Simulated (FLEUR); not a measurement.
# TmBrO monolayer: which magnetic order is lowest, part 2 of 2

A self-consistent run ends on one state, which hangs on the start. Several orders of TmBrO monolayer are started in FLEUR and their energies compared.

FLEUR MaX-R8.1; PBE with U = 3.6 eV on Tm f; all-electron FLAPW film, Dirac cores, scalar-relativistic bands. The settings are cheaper than careful work needs.

So far. Step 4 (Order 3, typed as no spin polarisation): It lies 1754 meV a seeded atom over the first start. Step 5 (An attempt with other settings): The symmetry operations must keep the spin axis; inpgen finds them when the axis is given by &soc.

## Step 7: Spin–orbit coupling, moments along z

Spin–orbit coupling ties the spins to the lattice and lets orbital moments form.

A new self-consistent run of the start antiferro +-, with the moments along z. Here n_mmp_mat seeds f states of whole m by Hund's three rules.

inp.xml

```
<?xml version="1.0" encoding="UTF-8" standalone="no"?>
<fleurInput fleurInputVersion="0.39">
   <comment>
      TmBrO
   </comment>
   <calculationSetup>
      <cutoffs Kmax="4.26" Gmax="12.8" GmaxXC="12.8" numbands="192"/>
      <scfLoop itmax="130" minDistance="0.0001" maxIterBroyd="15" imix="Anderson" alpha="0.1" precondParam="0.0" spinf="2.0" sdNocoIR="T"/>
      <coreElectrons ctail="T" frcor="F" kcrel="0" coretail_lmax="0"/>
      <xcFunctional name="pbe" relativisticCorrections="F"/>
      <magnetism jspins="2"/>
      <soc l_soc="T" theta="0.0" phi="0.0" spav="F"/>
      <expertModes spex="0" secvar="F"/>
      <geometryOptimization l_f="F" forcealpha="1.0" forcemix="BFGS" epsdisp="0.00001" epsforce="0.00001"/>
      <ldaU l_linMix="F" mixParam="0.05" spinf="1.0"/>
   </calculationSetup>
   <cell>
      <bzIntegration valenceElectrons="72.0" mode="hist" fermiSmearingEnergy="0.00293995">
         <kPointListSelection listName="default-1"/>
         <xi:include xmlns:xi="http://www.w3.org/2001/XInclude" href="kpts.xml"> </xi:include>
      </bzIntegration>
      <xi:include xmlns:xi="http://www.w3.org/2001/XInclude" href="sym.xml"> </xi:include>
      <filmLattice scale="1.0" dVac="16.82" dTilda="19.32">
         <bravaisMatrixFilm>
            <row-1>    7.1140629686691597     0.0000000000000000</row-1>
            <row-2>    0.0000000000000000     7.1140629686691597</row-2>
         </bravaisMatrixFilm>
         <vacuumEnergyParameters vacuum="1" spinUp="-.25" spinDown="-.25"/>
         <vacuumEnergyParameters vacuum="2" spinUp="-.25" spinDown="-.25"/>
      </filmLattice>
   </cell>
   <atomSpecies>
      <species name="Thulium (T2.002" element="Tm" atomicNumber="69">
         <mtSphere radius="2.5" gridPoints="827" logIncrement="0.016"/>
         <atomicCutoffs lmax="10" lnonsphr="8"/>
         <electronConfig flipSpins="F">
            <coreConfig>(1s1/2) (2s1/2) (2p1/2) (2p3/2) (3s1/2) (3p1/2) (3p3/2) (4s1/2) (3d3/2) (3d5/2) (4p1/2) (4p3/2) (4d3/2) (4d5/2)</coreConfig>
            <valenceConfig>(5s1/2) (5p1/2) (5p3/2) (6s1/2) (4f5/2) (4f7/2)</valenceConfig>
            <stateOccupation state="(4f5/2)" spinUp="3.0" spinDown="2.5714285714286"/>
            <stateOccupation state="(4f7/2)" spinUp="4.0" spinDown="3.4285714285714"/>
         </electronConfig>
         <energyParameters s="6" p="6" d="5" f="4"/>
         <ldaU l="3" U="3.6" J="0.0" l_amf="F"/>
         <lo type="SCLO" l="0" n="5" eDeriv="0"/>
         <lo type="SCLO" l="1" n="5" eDeriv="0"/>
      </species>
      <species name="Thulium (T-2.002" element="Tm" atomicNumber="69">
         <mtSphere radius="2.5" gridPoints="827" logIncrement="0.016"/>
         <atomicCutoffs lmax="10" lnonsphr="8"/>
         <electronConfig flipSpins="F">
            <coreConfig>(1s1/2) (2s1/2) (2p1/2) (2p3/2) (3s1/2) (3p1/2) (3p3/2) (4s1/2) (3d3/2) (3d5/2) (4p1/2) (4p3/2) (4d3/2) (4d5/2)</coreConfig>
            <valenceConfig>(5s1/2) (5p1/2) (5p3/2) (6s1/2) (4f5/2) (4f7/2)</valenceConfig>
            <stateOccupation state="(4f5/2)" spinUp="2.5714285714286" spinDown="3.0"/>
            <stateOccupation state="(4f7/2)" spinUp="3.4285714285714" spinDown="4.0"/>
         </electronConfig>
         <energyParameters s="6" p="6" d="5" f="4"/>
         <ldaU l="3" U="3.6" J="0.0" l_amf="F"/>
         <lo type="SCLO" l="0" n="5" eDeriv="0"/>
         <lo type="SCLO" l="1" n="5" eDeriv="0"/>
      </species>
      <species name="Bromine (Br)" element="Br" atomicNumber="35">
         <mtSphere radius="2.8" gridPoints="925" logIncrement="0.014"/>
         <atomicCutoffs lmax="10" lnonsphr="8"/>
         <electronConfig flipSpins="F">
            <coreConfig>(1s1/2) (2s1/2) (2p1/2) (2p3/2) (3s1/2) (3p1/2) (3p3/2) (3d3/2) (3d5/2)</coreConfig>
            <valenceConfig>(4s1/2) (4p1/2) (4p3/2)</valenceConfig>
            <stateOccupation state="(4p1/2)" spinUp="0.833333" spinDown="0.833333"/>
            <stateOccupation state="(4p3/2)" spinUp="1.666667" spinDown="1.666667"/>
         </electronConfig>
         <energyParameters s="4" p="4" d="4" f="4"/>
      </species>
      <species name="Oxygen (O)" element="O" atomicNumber="8">
         <mtSphere radius="1.41" gridPoints="467" logIncrement="0.023"/>
         <atomicCutoffs lmax="6" lnonsphr="4"/>
         <electronConfig flipSpins="F">
            <coreConfig>(1s1/2)</coreConfig>
            <valenceConfig>(2s1/2) (2p1/2) (2p3/2)</valenceConfig>
            <stateOccupation state="(2p1/2)" spinUp="0.666667" spinDown="0.666667"/>
            <stateOccupation state="(2p3/2)" spinUp="1.333333" spinDown="1.333333"/>
         </electronConfig>
         <energyParameters s="2" p="2" d="3" f="4"/>
      </species>
   </atomSpecies>
   <atomGroups>
      <atomGroup species="Thulium (T2.002">
         <filmPos label="                   1">.0000000000 1.000/2.000 2.0799133658</filmPos>
         <force calculate="T" relaxXYZ="TTT"/>
      </atomGroup>
      <atomGroup species="Thulium (T-2.002">
         <filmPos label="                   2">1.000/2.000 .0000000000 -2.0799133658</filmPos>
         <force calculate="T" relaxXYZ="TTT"/>
      </atomGroup>
      <atomGroup species="Bromine (Br)">
         <filmPos label="                   3">1.000/2.000 .0000000000 5.2086020271</filmPos>
         <force calculate="T" relaxXYZ="TTT"/>
      </atomGroup>
      <atomGroup species="Oxygen (O)">
         <filmPos label="                   4">.0000000000 .0000000000 .0000000000</filmPos>
         <filmPos label="                   5">1.000/2.000 1.000/2.000 .0000000000</filmPos>
         <force calculate="T" relaxXYZ="TTT"/>
      </atomGroup>
      <atomGroup species="Bromine (Br)">
         <filmPos label="                   6">.0000000000 1.000/2.000 -5.2086020271</filmPos>
         <force calculate="T" relaxXYZ="TTT"/>
      </atomGroup>
   </atomGroups>
   <output dos="F" band="F" slice="F">
      <bandDOS minEnergy="-.5*Htr" maxEnergy="0.5*Htr" sigma="0.015" storeEVData="T"/>
      <plotting iplot="0" polar="F">
         <plot TwoD="T" vec1="  1.0  0.0  0.0" vec2="  0.0  1.0  0.0" vec3="  0.0  0.0  1.0" zero="  0.0  0.0 -0.5" file="plot"/>
      </plotting>
      <moessbauerParams electricFieldGradient="F" isomerShift="F" coreHyperfine="F" valenceHyperfine="F"/>
   </output>
</fleurInput>
```

crystal.txt

```
TmBrO
&input film=T cartesian=F /
3.76460000000  0.00000000000  0.00000000000
0.00000000000  3.76460000000  0.00000000000
0.00000000000  0.00000000000  1.00000000000
1.8897261246
1.0 1.0 1.0

6
69 0.00000000000  0.50000000000  2.07991336585 : 2.002
69 0.50000000000  0.00000000000  -2.07991336585 : -2.002
35 0.50000000000  0.00000000000  5.20860202713
8 0.00000000000  0.00000000000  0.00000000000
8 0.50000000000  0.50000000000  0.00000000000
35 0.00000000000  0.50000000000  -5.20860202713

&soc 0.0000000 0.0000000 /
&kpt div1=4 div2=4 div3=1 gamma=T /
```

On the command line:

```
> OMP_NUM_THREADS=1 inpgen -f crystal.txt > inpgen.log  # inp.xml is then edited as shown
> OMP_NUM_THREADS=2 mpirun -n 2 fleur_MPI > fleur.log
```

Wall time 9.1 min (2 MPI ranks of AMD EPYC 9R45, shared host); peak memory 0.64 GiB.

Spin moment in the muffin-tin sphere by atom:

```
atom  spin moment in the muffin-tin sphere (μB)
 Tm1                                       1.90
 Tm2                                      -1.90
 Br3                                       0.00
  O4                                       0.00
  O5                                       0.00
 Br6                                       0.00
```

This step gave:

| Item | Value |
| --- | --- |
| free energy | -885146.4256 eV |
| program's band gap on this mesh (in a metal only a level spacing) | 0.5319 eV |
| magnetization | 0 μB |
| final state | antiferromagnetic |
| orbital moment along the spin | 4.523 μB |

Orbital moment in the sphere, along the spin axis by atom:

```
atom  orbital moment in the sphere, along the spin axis (μB)
 Tm1                                                    4.52
 Tm2                                                   -4.52
 Br3                                                   -0.01
  O4                                                    0.00
  O5                                                    0.00
 Br6                                                    0.01
```

## Step 8: Summary of results

```
lowest state found                                                          : antiferromagnetic (typed antiferro +-)
largest site spin moment                                                    : 1.97 μB
next finished state                                                         : ferromagnetic, 1.23 meV a seeded atom higher
spinless run over the lowest (under a U no clean measure of the moments)    : 1755 meV a seeded atom
orbital moment on the atom of largest spin, along its spin (spin–orbit run) : 4.52 μB
spin plus orbital moment                                                    : Tm 6.42 μB
```

The lowest state found is antiferromagnetic, reached from the start antiferro +-, with moments up to 1.97 μB. The two lowest states lie so close that the mesh, the functional or spin–orbit coupling could swap them. Under a U a spinless run can be left with part-filled orbitals, which the U penalises, or fall into a low-spin state, so its energy is no clean measure of what the moments gain. The orbital moment is parallel to the spin, as Hund's third rule has it for a shell over half filled. The f shell was seeded by Hund's rules, so the run need not end in the lowest state; crystal-field states that mix several m can carry less. Only 3 starts were tried; other patterns of signs, canted and longer-period orders were not. Open f shells have many stationary orbital fillings, so the state need not be the lowest, and spin-only moments miss the orbital part.

[Logs and program files are shortened in this print: banners, set-up blocks, solver, clock and traceback lines can be left out without a mark of their own.]

[Logs are printed without paths, hosts, clocks, repeated set-up lines and the standing remarks that a program may print on its own settings, such as how far it seeks lower states.]

[Hosts, paths, dates, database ids (printed as entryN), source tags and the programs' standing remarks are cut or masked in the printed files.]

[Where a cell is said to come from a database of computed structures, the database is the Materials Project.]
